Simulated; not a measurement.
# LaInO3 (Pnma): the dielectric response by several routes

How strongly does LaInO3 (Pnma) screen? Routes: perturbation theory, a sum over states and the RPA step of G0W0.

Main program and level: unnamed code; linear response on r2SCAN, plane waves, PAW.

## Step 1: Set-up

Symmetry: Pnma, No. 62, orthorhombic system. The conventional cell has a = 5.940 Å, b = 8.216 Å, c = 5.723 Å, α = 90.00°, β = 90.00°, γ = 90.00°. Nearest to La lie 8 O at 2.38 to 2.94 Å. In has 6 O at 2.16 to 2.17 Å nearest. Nearest to O lie 2 In at 2.17 Å and 2 La at 2.38 to 2.50 Å. Nearest to O lie 2 In at 2.16 to 2.17 Å and 3 La at 2.40 to 2.94 Å. Farther neighbours and most contacts between anions are not listed.

Geometry: measured cell, ions relaxed with r2SCAN. The runs that relaxed it are not among those shown. Spin-orbit coupling is left out unless a step names it. The default PAW set here is soft_2. Its files were made with PBE.

## Step 2: Response to a homogeneous field

ε∞ sets how strongly the crystal screens. Perturbation theory gives it with local fields and without a sum over empty bands.

This step: dielectric response by perturbation theory, r2SCAN, plane waves, PAW.

Input file input.yaml:

```yaml
crystal:
  lattice:
    - [5.9404, 0.0, 0.0]
    - [0.0, 8.2158, 0.0]
    - [0.0, 0.0, 5.7229]
  atoms:
    - { symbol: La, position: [0.9463878522, 0.25, 0.0153056097] }
    - { symbol: La, position: [0.5536121478, 0.75, 0.5153056097] }
    - { symbol: La, position: [0.4463878522, 0.25, 0.4846943903] }
    - { symbol: La, position: [0.0536121478, 0.75, 0.9846943903] }
    - { symbol: In, position: [0.0, 0.0, 0.5] }
    - { symbol: In, position: [0.5, 0.0, 0.0] }
    - { symbol: In, position: [0.5, 0.5, 0.0] }
    - { symbol: In, position: [0.0, 0.5, 0.5] }
    - { symbol: O, position: [0.0443817441, 0.25, 0.6126999622] }
    - { symbol: O, position: [0.4556182559, 0.75, 0.1126999622] }
    - { symbol: O, position: [0.5443817441, 0.25, 0.8873000378] }
    - { symbol: O, position: [0.9556182559, 0.75, 0.3873000378] }
    - { symbol: O, position: [0.1980525852, 0.0593550042, 0.1955759518] }
    - { symbol: O, position: [0.3019474148, 0.9406449958, 0.6955759518] }
    - { symbol: O, position: [0.6980525852, 0.4406449958, 0.3044240482] }
    - { symbol: O, position: [0.8019474148, 0.5593550042, 0.8044240482] }
    - { symbol: O, position: [0.8019474148, 0.9406449958, 0.8044240482] }
    - { symbol: O, position: [0.6980525852, 0.0593550042, 0.3044240482] }
    - { symbol: O, position: [0.3019474148, 0.5593550042, 0.6955759518] }
    - { symbol: O, position: [0.1980525852, 0.4406449958, 0.1955759518] }
kpoints:
  mp_grid: { grid: [4, 4, 4] }
hamiltonian:
  xc: r2scan
scf:
  occupations: { method: fixed }
dielectric: {}
```

Command:

```console
> dft run input.yaml --threads 24 --pin off --max-ram 82944MiB --backend cuda --events-out ev --progress --plain --runs-dir out --devices 1 --max-vram 78GiB
```

Numbers of over 12 decimals in the logs are rounded to 6 here.

The log of the run:

```text
GPUs: using 1 of 1 available (devices: 1).
Engine: dft, aarch64-unknown-linux-gnu
Pseudopotentials: kind: paw
Pseudopotential: La, paw, valence charge 11, recommended cutoff 500 eV (meta_gga), La.paw
Pseudopotential: In, paw, valence charge 13, recommended cutoff 500 eV (meta_gga), In.paw
Pseudopotential: O, paw, valence charge 6, recommended cutoff 500 eV (meta_gga), O.paw
Functional definition: r2SCAN
  parameter k0 = 0.174
  parameter k1 = 0.065
  parameter a1 = 4.9479
  exchange = r2scan_x(k0 = k0, k1 = k1, a1 = a1)
  correlation = r2scan_c
concurrent solve slots: 18 of 24 are kept, ahead of what memory takes: no pass of the eigensolver takes more rounds on 18
[...]
Crystal: 20 atoms, lattice volume = 279.307 Å³
Basis set: ecut = 500 eV, 7101 PW (Γ), exchange–correlation on 192×240×192 points (64 copies of the dense FFT grid, shifted against one another)
Bands: 104, of which v1, the nominal top of the filled ones, is band 84 counted from 1 (83 counted from 0)
Symmetry: 8 space group operations
k-points: 36 of 64 (irreducible under 1 space group operation, time reversal used)
Non-local potential: La, projectors of the file, l = 0: 3, l = 1: 2, l = 2: 2, l = 3: 3
Non-local potential: In, projectors of the file, l = 0: 2, l = 1: 2, l = 2: 2, l = 3: 2
Non-local potential: O, projectors of the file, l = 0: 2, l = 1: 2, l = 2: 1
PAW form: soft (Blöchl's): semilocal exchange-correlation on the pseudo side does not see the compensation charge
PAW frozen core: La, regenerated for the run's functional (the file was generated under x = pbe(κ = 0.804, μ = 0.219515), c = pbe(β = 0.066725))
PAW frozen core: In, regenerated for the run's functional (the file was generated under x = pbe(κ = 0.804, μ = 0.219515), c = pbe(β = 0.066725))
PAW frozen core: O, regenerated for the run's functional (the file was generated under x = pbe(κ = 0.804, μ = 0.219515), c = pbe(β = 0.066725))
PAW one-centre angular grid: La, 974 points (default); XC on 160 Gauss nodes
PAW one-centre angular grid: In, 590 points (default); XC on 289 of its mesh's 2783 points in the sphere
PAW one-centre angular grid: O, 302 points (default); XC on 160 Gauss nodes
Initial density: superposition of atomic densities (neutral atoms: chi_scale 0, normalization atom), corrected by the library's trained network
Initial wavefunctions: pseudopotential atomic-orbital guess
[...]
Functional: x = r2scan, c = r2scan; τ floored in thin density (d = 2e-4 eV/Å³)
SCF iter   1: F=—  HF=-54353.340461 eV  |F-HF|=—  |Δ(HF+E_count)|=         —  Δρ=1.28e-2  dr2=5.28e-1  dr2_τ=7.53e-1  ethr=1.77e-3  ⟨swp⟩=4.6  Hψ=13121  notcnv=0  defer=602
preconditioner: auto → Resta (q_TF=auto, 2.507 Å⁻¹)  ε∞=4.7  [insulator: Δε(μ)=3.625 eV  Ē_g=14.652 eV  n_scr=74 (ndim 8)  ℏωp=28.1 eV  f_vac=0.000  ε∞_Penn≈4.7]
SCF iter   2: F=—  HF=-54353.743829 eV  |F-HF|=—  |Δ(HF+E_count)|=   4.03e-1  Δρ=6.12e-3  dr2=7.12e-2  dr2_τ=1.06e-2  ethr=3.15e-4  ⟨swp⟩=3.5  Hψ=7453  notcnv=0  defer=628
[...]
SCF iter  10: F=-54353.732173 eV  HF=-54353.732173 eV  |F-HF|=1.46e-11  |Δ(HF+E_count)|=  2.91e-11  Δρ=1.07e-7  dr2=2.82e-11  dr2_τ=2.53e-12  ethr=1.00e-12  ⟨swp⟩=11.4  Hψ=17898  notcnv=0
SCF 1 converged in 10 iterations: F = -54353.732173 eV  dr2 = 2.82e-11
  greatest PAW one-centre occupation: 0.991 electrons in one spin orbital (limit 2), on the In atom at site 7 (counted from 0), in its partial waves of l = 2
the response reads at least the filled bands of the reference SCF and the lowest empty band at each k-point, and that SCF's band table does not vouch for those bands. The notice of the band table in this run's record says why
[...]
DFPT response loops at Γ: preconditioner auto → Resta (q_TF=auto, 2.507 Å⁻¹)  ε∞=4.1 (no band partly filled); β = 1.00, the filter's whole step (`scf.mixing.beta` (0.50) is not read by the response loops at its default; to damp them type it under 1.00, their step now; it binds the ground state too); Broyden in place of MSR1
── the response to a field inside a basis, on 6×4×6 k-points: an SCF that follows is theirs, and a resumed run solves both again ──
[...]
SCF 1 converged in 5 iterations: F = -54353.219678 eV  dr2 = 2.66e-8
[...]
SCF converged after 10 iterations
[...]
k-point 35: bands = ["-20.9886", "-20.9886", "-20.9886", "-20.9886", "-8.5143", "-8.5143", "-8.5143", "-8.5143", "-7.7956", "-7.7956", "-7.7956", "-7.7956", "-7.5452", "-7.5452", "-7.5452", "-7.5452", "-4.2947", "-4.2947", "-4.2947", "-4.2947", "-4.0488", "-4.0488", "-4.0488", "-4.0488", "-3.4868", "-3.4868", "-3.4868", "-3.4868", "-2.6691", "-2.6691", "-2.6691", "-2.6691", "-2.6348", "-2.6348", "-2.6348", "-2.6348 [...]
--- Dielectric response (ions clamped): 3 representative field directions + reference, inside a basis on a mesh of 144 k-points (Σ response iterations 18) ---
  ε∞ (high-frequency dielectric tensor):
        4.508580    -0.000000    -0.000000
       -0.000000     4.382052     0.000000
       -0.000000     0.000000     4.525564
  Born effective charges Z* (e; rows j = field, columns β = displacement):
    site 0:
         4.26960    0.00000    0.15324
         0.00000    3.85525    0.00000
         0.33251    0.00000    4.34158
    site 1:
         4.26960    0.00000   -0.15324
        -0.00000    3.85525   -0.00000
        -0.33251    0.00000    4.34158
    site 2:
         4.26960    0.00000   -0.15324
        -0.00000    3.85525   -0.00000
        -0.33251    0.00000    4.34158
    site 3:
         4.26960    0.00000    0.15324
        -0.00000    3.85525    0.00000
         0.33251    0.00000    4.34158
    site 4:
         3.38498    0.13877    0.10037
         0.06830    3.37119   -0.08062
         0.10454   -0.09035    3.34675
    site 5:
         3.38498    0.13877   -0.10037
         0.06830    3.37119    0.08062
        -0.10454    0.09035    3.34675
    site 6:
         3.38498   -0.13877   -0.10037
        -0.06830    3.37119   -0.08062
        -0.10454   -0.09035    3.34675
    site 7:
         3.38498   -0.13877    0.10037
        -0.06830    3.37119    0.08062
         0.10454    0.09035    3.34675
    site 8:
        -2.30542    0.00000    0.45048
        -0.00000   -2.53506    0.00000
         0.46471    0.00000   -2.77904
    site 9:
        -2.30542    0.00000   -0.45048
        -0.00000   -2.53506   -0.00000
        -0.46471   -0.00000   -2.77904
    site 10:
        -2.30542    0.00000   -0.45048
        -0.00000   -2.53506   -0.00000
        -0.46471   -0.00000   -2.77904
    site 11:
        -2.30542    0.00000    0.45048
        -0.00000   -2.53506   -0.00000
         0.46471    0.00000   -2.77904
    site 12:
        -2.67458    0.19516    0.04922
[...]
site 13:
[...]
site 14:
[...]
site 15:
[...]
site 16:
        -2.67458    0.19516    0.04922
         0.27226   -2.34569    0.00186
         0.02471    0.00357   -2.45465
    site 17:
        -2.67458    0.19516   -0.04922
         0.27226   -2.34569   -0.00186
        -0.02471   -0.00357   -2.45465
    site 18:
        -2.67458   -0.19516   -0.04922
        -0.27226   -2.34569    0.00186
        -0.02471    0.00357   -2.45465
    site 19:
        -2.67458   -0.19516    0.04922
        -0.27226   -2.34569   -0.00186
         0.02471   -0.00357   -2.45465
  Z* charge neutrality: 1.411e-2 e pre-enforcement
  solved inside a basis spanned on kpoints, on 6×4×6 k-points, taken by the longest dipole's decay: ε∞ is read to err by 2.2e-2, Z* by 8.0e-2 e (field_mesh: kpoints solves on kpoints); Z* is corrected for what the basis lacks
```

Run time: 32 s. Hardware: 1 × NVIDIA GB200 (shared by 2 runs) with 24 threads of Arm Neoverse V2, shared host; peak memory 7.3 GiB; 5.6 min of CPU time.

Numbers from this step:

* stated error of ε∞: 0.022

One over ε∞ averages 0.22, near the quarter of exact exchange in PBE0.

High-frequency dielectric tensor:

```
4.51 0.00 0.00
0.00 4.38 0.00
0.00 0.00 4.53
```

Born effective charge (e), principal values of the symmetric part by kind of site:

| atom | atoms with these values | low | middle | high | mean |
| --- | --- | --- | --- | --- | --- |
| La1 | 4 | 3.86 | 4.06 | 4.55 | 4.16 |
| In5 | 4 | 3.17 | 3.44 | 3.49 | 3.37 |
| O9 | 4 | -3.06 | -2.54 | -2.03 | -2.54 |
| O13 | 8 | -2.80 | -2.45 | -2.22 | -2.49 |

In full for O9:

```
-2.31  0.00  0.45
 0.00 -2.54  0.00
 0.46  0.00 -2.78
```

## Step 3: Independent-particle spectrum

The independent-particle spectrum shows where the oscillator strength lies, before excitons and local fields.

This step: independent-particle optics on r2SCAN, plane waves, PAW.

input.yaml, as its differences from that of step 2:

```diff
@@ -32,2 +32,4 @@
   occupations: { method: fixed }
-dielectric: {}
+  n_extra_bands: 191
+output:
+  optics: { e_range: [0, 25], de: 0.1, sigma: 0.2 }
```

The log of the run:

```text
[...]
GPUs: using 1 of 1 available (devices: 1).
[...]
Crystal: 20 atoms, lattice volume = 279.307 Å³
Basis set: ecut = 500 eV, 7101 PW (Γ), exchange–correlation on 180×240×180 points (64 copies of the dense FFT grid, shifted against one another)
Bands: 275, of which v1, the nominal top of the filled ones, is band 84 counted from 1 (83 counted from 0)
Symmetry: 8 space group operations
[...]
k-points: 27 of 64
[...]
SCF iter   1: F=—  HF=-54353.339672 eV  |F-HF|=—  |Δ(HF+E_count)|=         —  Δρ=1.28e-2  dr2=5.29e-1  dr2_τ=7.53e-1  ethr=1.77e-3  ⟨swp⟩=4.5  Hψ=25436  notcnv=0  defer=4983
[...]
SCF iter   6: F=—  HF=-54353.731825 eV  |F-HF|=—  |Δ(HF+E_count)|=   2.15e-5  Δρ=6.28e-5  dr2=7.11e-6  dr2_τ=8.49e-7  ethr=1.44e-7  ⟨swp⟩=2.0  Hψ=4676  notcnv=0  defer=4937
[...]
SCF iter   8: F=—  HF=-54353.732172 eV  |F-HF|=—  |Δ(HF+E_count)|=   5.93e-8  Δρ=2.63e-6  dr2=1.03e-8  dr2_τ=1.47e-9  ethr=5.32e-10  ⟨swp⟩=2.0  Hψ=3855  notcnv=0  defer=4913
SCF iter   9: F=—  HF=-54353.732172 eV  |F-HF|=—  |Δ(HF+E_count)|=   1.04e-8  Δρ=3.76e-7  dr2=2.76e-10  dr2_τ=2.29e-11  ethr=6.12e-12  ⟨swp⟩=2.0  Hψ=4707  notcnv=0  defer=4913
[...]
SCF 1 converged in 10 iterations: F = -54353.732172 eV  dr2 = 9.35e-12
[...]
SCF converged after 10 iterations
[...]
```

The job ended after 23 s (1 × NVIDIA GB200 (shared by 2 runs) with 24 threads; peak memory 9 GiB).

Numbers from this step:

```
ε∞ without local fields (xx, yy, zz)                                   : 4.490, 4.375, 4.514
electrons in the f-sum (xx, yy, zz)                                    : 126.7, 126.9, 127.0
bands in the explicit sum (the static value is completed to all bands) : 275
```

The sum gives ε∞ = 4.49, 4.38 and 4.51 without local fields.

The ε₂ has structure finer than the step of the table below, so its rows give means over 1 eV, whole bins alone (the curve runs from 0 to 25 eV). Peaks (eV: height): xx 7.3: 6.14, 21.2: 2.54; yy 7.6: 5.63, 9.3: 5.18, 21.1: 3.10; zz 7.5: 6.79, 19.7: 2.40, 22.8: 2.04.

Independent particles, no local fields, Gaussian width 0.2 eV. Table of ε₂ by photon energy; means over each step:

```csv
photon energy (eV),xx,yy,zz
3,4.5e-5,1.3e-5,0
4,0.323,0.388,0.264
5,1.31,1.47,1.51
6,4.51,4.28,4.25
7,5.81,4.91,6.10
8,5.40,4.68,5.76
9,4.76,4.54,4.23
10,3.77,4.25,4.20
11,2.92,2.80,2.94
12,1.96,1.87,1.88
13,1.61,1.51,1.43
14,1.66,1.72,1.58
15,1.57,1.50,1.52
16,1.45,1.27,1.49
17,1.44,1.26,1.44
18,1.47,1.52,1.67
19,1.70,1.94,1.93
20,2.29,2.32,2.23
21,2.28,2.95,2.12
22,1.89,2.46,1.68
23,1.74,1.46,1.73
24,1.01,0.833,1.15
```

The loss function has structure finer than the step of the table below, so its rows give means over 0.5 eV, whole bins alone (the curve runs from 0 to 25 eV). Peaks (eV: height): xx 12.20: 0.592; yy 12.30: 0.621, 24.20: 1.29; zz 12.60: 0.682, 22.30: 0.831.

Independent particles, no local fields, Gaussian width 0.2 eV. Loss function against photon energy; means over each step:

```csv
photon energy (eV),xx,yy,zz
3.0,0,0,0
3.5,8.6e-5,1.4e-4,2.6e-5
4.0,0.00675,0.00911,0.00399
4.5,0.0211,0.0253,0.0212
5.0,0.0260,0.0316,0.0311
5.5,0.0342,0.0426,0.0368
6.0,0.0681,0.0781,0.0636
6.5,0.0894,0.102,0.0829
7.0,0.106,0.115,0.0986
7.5,0.131,0.131,0.120
8.0,0.160,0.182,0.164
8.5,0.179,0.191,0.208
9.0,0.194,0.162,0.213
9.5,0.220,0.187,0.208
10.0,0.268,0.238,0.231
10.5,0.308,0.280,0.285
11.0,0.342,0.369,0.341
11.5,0.390,0.438,0.418
12.0,0.534,0.528,0.536
12.5,0.573,0.587,0.660
13.0,0.508,0.503,0.542
13.5,0.473,0.444,0.466
14.0,0.478,0.426,0.488
14.5,0.472,0.473,0.473
15.0,0.497,0.521,0.462
15.5,0.508,0.523,0.463
16.0,0.443,0.447,0.443
16.5,0.468,0.429,0.439
17.0,0.439,0.371,0.431
17.5,0.421,0.328,0.373
18.0,0.421,0.327,0.374
18.5,0.378,0.306,0.374
19.0,0.347,0.299,0.356
19.5,0.317,0.333,0.349
20.0,0.367,0.292,0.406
20.5,0.418,0.295,0.439
21.0,0.394,0.313,0.444
21.5,0.446,0.353,0.474
22.0,0.536,0.399,0.603
22.5,0.533,0.431,0.630
23.0,0.497,0.553,0.531
23.5,0.797,0.767,0.712
24.0,1.00,1.17,0.882
24.5,0.982,1.18,0.951
```

Independent particles, no local fields, Gaussian width 0.2 eV. The ε₁ by photon energy:

```
photon energy (eV)        xx       yy        zz
               0.0      4.41     4.30      4.44
               0.5      4.42     4.31      4.45
               1.0      4.46     4.35      4.49
               1.5      4.53     4.42      4.56
               2.0      4.64     4.52      4.67
               2.5      4.79     4.67      4.82
               3.0      5.01     4.89      5.04
               3.5      5.36     5.24      5.38
               4.0      6.08     5.99      6.07
               4.5      6.33     6.15      6.62
               5.0      6.75     6.45      6.71
               5.5      8.02     7.54      7.69
               6.0      6.98     6.02      7.05
               6.5      5.64     4.87      5.92
               7.0      4.55     4.36      4.90
               7.5      3.09     3.57      3.30
               8.0      2.23     1.85      1.22
               8.5      1.79     2.43      1.13
               9.0      1.41     2.77      1.41
               9.5     0.622     1.21      1.38
              10.0     0.223    0.498     0.299
              10.5     0.253  -0.0465   0.00851
              11.0    0.0879  -0.0771    -0.193
              11.5  -0.00547   0.0375    -0.151
              12.0  -0.00199    0.107    -0.128
              12.5     0.484    0.552     0.293
              13.0     0.804    0.842     0.819
              13.5     0.816     1.05     0.932
              14.0     0.845     1.06     0.862
              14.5     0.857    0.804     0.958
              15.0     0.829    0.823     0.979
              15.5     0.861    0.876      1.02
              16.0      1.13     1.11      1.05
              16.5     0.953     1.14      1.10
              17.0      1.08     1.35      1.12
              17.5      1.14     1.52      1.35
              18.0      1.13     1.52      1.26
              18.5      1.35     1.64      1.30
              19.0      1.37     1.65      1.26
              19.5      1.59     1.38      1.27
              20.0     0.816     1.73     0.681
              20.5     0.728     1.19     0.593
              21.0     0.790    0.685     0.442
              21.5    0.0500   0.0378     0.227
              22.0   -0.0989   -0.445    -0.273
              22.5     0.283   -0.728     0.581
              23.0    -0.554   -0.794    -0.187
              23.5    -0.413   -0.568    -0.235
              24.0   -0.0421   -0.223    -0.214
              24.5   -0.0671  0.00693   -0.0674
              25.0  -0.00833   0.0711  -0.00818
```

[end of part 1 of 2]

[Paths, hosts, dates, memory and timing lines, banners, echoed tables and standing remarks are left out of the program output.]

[Logs are printed without paths, hosts, clocks, repeated set-up lines and the standing remarks that a program may print on its own settings, such as how far it seeks lower states.]

[Runs of the session that timed out or met a known fault of the program may be left out.]

[Cells called generated may have been cut or substituted from an entry of the Crystallography Open Database or the Materials Project.]

[Hosts, paths, dates, database ids (printed as entryN), source tags and the programs' standing remarks are cut or masked in the printed files.]
